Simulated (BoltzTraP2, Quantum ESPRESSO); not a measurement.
## Band extrema and thermoelectric coefficients of InP

Wanted: the gap, valleys, effective masses and constant-relaxation-time transport of InP.

Calculated with Quantum ESPRESSO 7.5; DFT PBEsol, scalar-relativistic, plane waves, PseudoDojo norm-conserving pseudopotentials.

The database entry behind the starting cell differs from later determinations by our own check (0.1 to 0.3 % short, probably kX units), so it need not match the best structure at ambient conditions.

**1. The structure**

Symmetry: F-43m, No. 216, cubic system. Conventional cell: a = 5.861 Å, b = 5.861 Å, c = 5.861 Å, α = 90.00°, β = 90.00°, γ = 90.00°. Nearest to In lie 4 P at 2.54 Å. Nearest to P lie 4 In at 2.54 Å. Farther neighbours are not listed.

**2. A first look on a coarse mesh**

A cheap first run: it tells metal from semiconductor and sets the mesh and the occupations of what follows.

Input file probe.in:

```
&CONTROL
  calculation = 'scf'
  prefix      = 'x'
  outdir      = './tmp'
  pseudo_dir  = './pseudo'
  tprnfor     = .true.
  tstress     = .true.
  verbosity   = 'high'
/
&SYSTEM
  ibrav       = 0
  nat         = 2
  ntyp        = 2
  ecutwfc     = 70.0
  occupations = 'smearing'
  smearing    = 'gaussian'
  degauss     = 0.01
/
&ELECTRONS
  conv_thr         = 1.0d-07
  mixing_beta      = 0.7
  electron_maxstep = 100
/
ATOMIC_SPECIES
 In    114.8180  In.upf
 P      30.9738  P.upf
CELL_PARAMETERS angstrom
     0.000000000    2.930500000    2.930500000
     2.930500000    0.000000000    2.930500000
     2.930500000    2.930500000    0.000000000
ATOMIC_POSITIONS crystal
 In     0.000000000   0.000000000   0.000000000
 P      0.750000000   0.750000000   0.750000000
K_POINTS automatic
 6 6 6 0 0 0
```

Launch:

```console
> OMP_NUM_THREADS=1 mpirun -n 8 pw.x -nk 8 -in probe.in > probe.out
```

The log of the run:

```text
Program PWSCF v.7.5

     This program is part of the open-source Quantum ESPRESSO suite
     for quantum simulation of materials; please cite
         "P. Giannozzi et al., J. Phys.:Condens. Matter 21 395502 (2009);
         "P. Giannozzi et al., J. Phys.:Condens. Matter 29 465901 (2017);
         "P. Giannozzi et al., J. Chem. Phys. 152 154105 (2020);
     in publications or presentations arising from this work. More details at

     Message from routine setup:
     using ibrav=0 with symmetry is DISCOURAGED, use correct ibrav instead

     G-vector sticks info
     --------------------
     sticks:   dense  smooth     PW     G-vecs:    dense   smooth      PW
     Sum        1177    1177    349                26813    26813    4279

     Using Slab Decomposition

     bravais-lattice index     =            0
     lattice parameter (alat)  =       7.8317  a.u.
     unit-cell volume          =     339.6658 (a.u.)^3
     number of atoms/cell      =            2
     number of atomic types    =            2
     number of electrons       =        18.00
     number of Kohn-Sham states=           13
     kinetic-energy cutoff     =      70.0000  Ry
     charge density cutoff     =     280.0000  Ry
     scf convergence threshold =      1.0E-07
     mixing beta               =       0.7000
     number of iterations used =            8  plain     mixing
     Exchange-correlation= PBESOL
                           (   1   4  10   8   0   0   0)

     celldm(1)=   7.831692  celldm(2)=   0.000000  celldm(3)=   0.000000
     celldm(4)=   0.000000  celldm(5)=   0.000000  celldm(6)=   0.000000

     crystal axes: (cart. coord. in units of alat)
               a(1) = (   0.000000   0.707107   0.707107 )
               a(2) = (   0.707107   0.000000   0.707107 )
               a(3) = (   0.707107   0.707107   0.000000 )

     reciprocal axes: (cart. coord. in units 2 pi/alat)
               b(1) = ( -0.707107  0.707107  0.707107 )
               b(2) = (  0.707107 -0.707107  0.707107 )
               b(3) = (  0.707107  0.707107 -0.707107 )

     PseudoPot. # 1 for In read from file:
     ./pseudo/In.upf
     Pseudo is Norm-conserving + core correction, Zval = 13.0
     Using radial grid of 1940 points,  6 beta functions with:
                l(1) =   0
                l(2) =   0
                l(3) =   1
                l(4) =   1
                l(5) =   2
                l(6) =   2

     PseudoPot. # 2 for P  read from file:
     ./pseudo/P.upf
     Pseudo is Norm-conserving + core correction, Zval =  5.0
     Using radial grid of 1298 points,  6 beta functions with:
                l(1) =   0
                l(2) =   0
                l(3) =   1
                l(4) =   1
                l(5) =   2
                l(6) =   2

     atomic species   valence    mass     pseudopotential
     In               13.00   114.81800     In( 1.00)
     P                 5.00    30.97380     P ( 1.00)

     24 Sym. Ops. (no inversion) found

                                    s                        frac. trans.

      isym =  1     identity

 cryst.   s( 1) = (     1          0          0      )
                  (     0          1          0      )
                  (     0          0          1      )

 cart.    s( 1) = (  1.0000000 -0.0000000  0.0000000 )
                  ( -0.0000000  1.0000000  0.0000000 )
                  ( -0.0000000  0.0000000  1.0000000 )

      isym =  2     180 deg rotation - cart. axis [0,0,1]

 cryst.   s( 2) = (     0          1         -1      )
                  (     1          0         -1      )
                  (     0          0         -1      )

 cart.    s( 2) = ( -1.0000000  0.0000000  0.0000000 )
                  (  0.0000000 -1.0000000  0.0000000 )
                  (  0.0000000 -0.0000000  1.0000000 )

      isym =  3     180 deg rotation - cart. axis [0,1,0]

 cryst.   s( 3) = (     0         -1          1      )
                  (     0         -1          0      )
                  (     1         -1          0      )

 cart.    s( 3) = ( -1.0000000 -0.0000000 -0.0000000 )
                  (  0.0000000  1.0000000 -0.0000000 )
                  (  0.0000000  0.0000000 -1.0000000 )

      isym =  4     180 deg rotation - cart. axis [1,0,0]

 cryst.   s( 4) = (    -1          0          0      )
                  (    -1          0          1      )
                  (    -1          1          0      )

 cart.    s( 4) = (  1.0000000  0.0000000 -0.0000000 )
                  ( -0.0000000 -1.0000000 -0.0000000 )
                  ( -0.0000000 -0.0000000 -1.0000000 )

      isym =  5     120 deg rotation - cart. axis [-1,-1,-1]

 cryst.   s( 5) = (     0          0          1      )
[...]
cart.    s( 5) = (  0.0000000  1.0000000 -0.0000000 )
[...]
isym =  6     120 deg rotation - cart. axis [-1,1,1]

 cryst.   s( 6) = (     1         -1          0      )
[...]
cart.    s( 6) = ( -0.0000000 -1.0000000 -0.0000000 )
[...]
isym =  7     120 deg rotation - cart. axis [1,1,-1]

 cryst.   s( 7) = (    -1          1          0      )
[...]
cart.    s( 7) = ( -0.0000000  1.0000000  0.0000000 )
[...]
isym =  8     120 deg rotation - cart. axis [1,-1,1]

 cryst.   s( 8) = (     0          0         -1      )
[...]
cart.    s( 8) = (  0.0000000 -1.0000000  0.0000000 )
[...]
isym =  9     120 deg rotation - cart. axis [1,1,1]

 cryst.   s( 9) = (     0          1          0      )
[...]
cart.    s( 9) = ( -0.0000000  0.0000000  1.0000000 )
[...]
isym = 10     120 deg rotation - cart. axis [-1,1,-1]

 cryst.   s(10) = (    -1          0          1      )
[...]
cart.    s(10) = (  0.0000000 -0.0000000  1.0000000 )
[...]
isym = 11     120 deg rotation - cart. axis [1,-1,-1]

 cryst.   s(11) = (     1          0         -1      )
[...]
cart.    s(11) = (  0.0000000  0.0000000 -1.0000000 )
[...]
isym = 12     120 deg rotation - cart. axis [-1,-1,1]

 cryst.   s(12) = (     0         -1          0      )
[...]
cart.    s(12) = ( -0.0000000 -0.0000000 -1.0000000 )
[...]
isym = 13     inv. 180 deg rotation - cart. axis [1,1,0]

 cryst.   s(13) = (     1          0         -1      )
[...]
cart.    s(13) = (  0.0000000 -1.0000000  0.0000000 )
[...]
1.0000   0.0000   0.0000   0.0000   0.0000

          k = 0.2357 0.0000-0.0000 (  3375 PWs)   bands (ev):

    -7.2256  -7.1463  -7.1463  -7.0302  -7.0104  -4.0825   4.8586   6.2172
     6.2172   9.6475  10.0588  12.2700  12.2700

     occupation numbers
     1.0000   1.0000   1.0000   1.0000   1.0000   1.0000   1.0000   1.0000
     1.0000   0.0000   0.0000   0.0000   0.0000

          k = 0.3536 0.1179-0.1179 (  3366 PWs)   bands (ev):

    -7.2715  -7.1285  -7.1233  -7.0350  -7.0028  -3.4262   3.0471   5.5160
     5.7163   9.6890  10.7152  12.4806  12.9342

     occupation numbers
     1.0000   1.0000   1.0000   1.0000   1.0000   1.0000   1.0000   1.0000
     1.0000   0.0000   0.0000   0.0000   0.0000

          k =-0.2357-0.4714 0.4714 (  3351 PWs)   bands (ev):

    -7.2975  -7.1244  -7.1144  -7.0235  -7.0023  -2.6399   1.5092   4.8402
     5.6383   9.5500  11.3484  12.6914  13.5686

     occupation numbers
     1.0000   1.0000   1.0000   1.0000   1.0000   1.0000   1.0000   1.0000
     1.0000   0.0000   0.0000   0.0000   0.0000

          k =-0.1179-0.3536 0.3536 (  3366 PWs)   bands (ev):

    -7.2854  -7.1277  -7.1219  -7.0164  -7.0120  -2.8607   1.8983   4.6565
     6.0201   9.6831  11.5853  12.3434  13.3467

     occupation numbers
     1.0000   1.0000   1.0000   1.0000   1.0000   1.0000   1.0000   1.0000
     1.0000   0.0000   0.0000   0.0000   0.0000

          k = 0.0000-0.2357 0.2357 (  3377 PWs)   bands (ev):

[...]
occupation numbers
[...]
k = 0.4714 0.0000-0.0000 (  3347 PWs)   bands (ev):

[...]
occupation numbers
[...]
k =-0.1179-0.5893 0.5893 (  3363 PWs)   bands (ev):

[...]
occupation numbers
[...]
k =-0.0000-0.4714 0.4714 (  3352 PWs)   bands (ev):

[...]
occupation numbers
[...]
k =-0.7071 0.0000 0.0000 (  3338 PWs)   bands (ev):

    -7.3558  -7.0713  -7.0666  -7.0666  -6.9839  -2.0954   1.2290   4.6961
     4.6961   8.6748   9.2053  16.1578  16.5557

     occupation numbers
     1.0000   1.0000   1.0000   1.0000   1.0000   1.0000   1.0000   1.0000
     1.0000   0.0000   0.0000   0.0000   0.0000

          k =-0.2357-0.4714 0.7071 (  3360 PWs)   bands (ev):

    -7.3027  -7.1171  -7.0984  -7.0391  -7.0009  -2.7340   2.1076   4.2926
     5.3024  10.5320  10.7463  12.0047  14.4760

     occupation numbers
     1.0000   1.0000   1.0000   1.0000   1.0000   1.0000   1.0000   1.0000
     1.0000   0.0000   0.0000   0.0000   0.0000

          k =-0.1179-0.3536 0.5893 (  3346 PWs)   bands (ev):

    -7.3122  -7.1177  -7.0876  -7.0335  -7.0058  -2.2430   1.4706   3.8950
     4.9341  10.6348  11.2196  12.6801  14.3680

     occupation numbers
     1.0000   1.0000   1.0000   1.0000   1.0000   1.0000   1.0000   1.0000
     1.0000   0.0000   0.0000   0.0000   0.0000

          k =-0.7071 0.2357 0.0000 (  3358 PWs)   bands (ev):

    -7.3316  -7.0992  -7.0749  -7.0479  -6.9973  -2.0345   1.3406   4.1938
     4.2148  10.2204  10.5960  13.7589  14.0249

     occupation numbers
     1.0000   1.0000   1.0000   1.0000   1.0000   1.0000   1.0000   1.0000
     1.0000   0.0000   0.0000   0.0000   0.0000

     the Fermi energy is     7.3676 ev

!    total energy              =    -146.46685765 Ry
     estimated scf accuracy    <       0.00000009 Ry
     smearing contrib. (-TS)   =      -0.00000058 Ry
     internal energy E=F+TS    =    -146.46685707 Ry

     The total energy is F=E-TS. E is the sum of the following terms:
     one-electron contribution =     -49.72135975 Ry
     hartree contribution      =      36.73119699 Ry
     xc contribution           =     -43.75629012 Ry
     ewald contribution        =     -89.72040420 Ry

     convergence has been achieved in   6 iterations

     Forces acting on atoms (cartesian axes, Ry/au):

     atom    1 type  1   force =     0.00000000   -0.00000000   -0.00000000
     atom    2 type  2   force =    -0.00000000    0.00000000    0.00000000
     The non-local contrib.  to forces
     atom    1 type  1   force =     0.00000000    0.00000000    0.00000000
     atom    2 type  2   force =    -0.00000000   -0.00000000    0.00000000
     The ionic contribution  to forces
     atom    1 type  1   force =     0.00000000    0.00000000    0.00000000
     atom    2 type  2   force =    -0.00000000    0.00000000    0.00000000
     The local contribution  to forces
     atom    1 type  1   force =     0.00000000   -0.00000000    0.00000000
     atom    2 type  2   force =    -0.00000000   -0.00000000   -0.00000000
     The core correction contribution to forces
     atom    1 type  1   force =     0.00000000    0.00000000    0.00000000
     atom    2 type  2   force =     0.00000000   -0.00000000    0.00000000
     The Hubbard contrib.    to forces
     atom    1 type  1   force =     0.00000000    0.00000000    0.00000000
     atom    2 type  2   force =     0.00000000    0.00000000    0.00000000
     The SCF correction term to forces
     atom    1 type  1   force =     0.00000000    0.00000000    0.00000000
     atom    2 type  2   force =    -0.00000000    0.00000000    0.00000000

     Total force =     0.000000     Total SCF correction =     0.000000

     Computing stress (Cartesian axis) and pressure

          total   stress  (Ry/bohr**3)                   (kbar)     P=        6.61
   0.00004492  -0.00000000  -0.00000000            6.61       -0.00       -0.00
  -0.00000000   0.00004492  -0.00000000           -0.00        6.61       -0.00
  -0.00000000  -0.00000000   0.00004492           -0.00       -0.00        6.61

     kinetic stress (kbar)  25589.76      0.00      0.00
                                0.00  25589.76     -0.00
                                0.00     -0.00  25589.76

     local   stress (kbar)  -4386.96     -0.00     -0.00
                               -0.00  -4386.96     -0.00
                               -0.00     -0.00  -4386.96

     nonloc. stress (kbar)  -9680.15     -0.00     -0.00
                               -0.00  -9680.15     -0.00
                               -0.00     -0.00  -9680.15

     hartree stress (kbar)   5302.61      0.00      0.00
                                0.00   5302.61      0.00
                                0.00      0.00   5302.61

     exc-cor stress (kbar)   6932.81     -0.00      0.00
                               -0.00   6932.81      0.00
                                0.00      0.00   6932.81

     corecor stress (kbar) -10799.19      0.00     -0.00
                                0.00 -10799.19     -0.00
                               -0.00     -0.00 -10799.19

     ewald   stress (kbar) -12952.27      0.00      0.00
                                0.00 -12952.27      0.00
                                0.00      0.00 -12952.27

     hubbard stress (kbar)      0.00      0.00      0.00
                                0.00      0.00      0.00
                                0.00      0.00      0.00

     DFT-D   stress (kbar)      0.00      0.00      0.00
[...]
XDM     stress (kbar)      0.00      0.00      0.00
[...]
dft-nl  stress (kbar)      0.00      0.00      0.00
                                0.00      0.00      0.00
                                0.00      0.00      0.00

     TS-vdW  stress (kbar)      0.00      0.00      0.00
                                0.00      0.00      0.00
                                0.00      0.00      0.00

     MDB     stress (kbar)      0.00      0.00      0.00
                                0.00      0.00      0.00
                                0.00      0.00      0.00

     3D-RISM stress (kbar)      0.00      0.00      0.00
                                0.00      0.00      0.00
                                0.00      0.00      0.00

     Writing all to output data dir ./tmp/x.save/ :
     XML data file, charge density, pseudopotentials, collected wavefunctions

   JOB DONE.
```

It took 2.2 s on 8 MPI ranks of Arm Neoverse V2, shared host; peak memory 0.08 GiB.

Numbers from this step:

- free energy: -1992.7831 eV
- energy per atom: -996.3916 eV
- volume per atom: 25.17 Å³
- pressure: 0.661 GPa
- gap on the ground-state mesh: 0.6108 eV

The cell starts near rest (0.7 GPa), and the mesh shows a gap of 0.61 eV.

(Part 1 of 4 ends here.)

[Launcher and loader lines and one remark on files are left out of these logs.]

[Logs are printed without paths, hosts, clocks, repeated set-up lines and the standing remarks that a program may print on its own settings, such as how far it seeks lower states.]

[Hosts, paths, dates, database ids (printed as entryN), source tags and the programs' standing remarks are cut or masked in the printed files.]
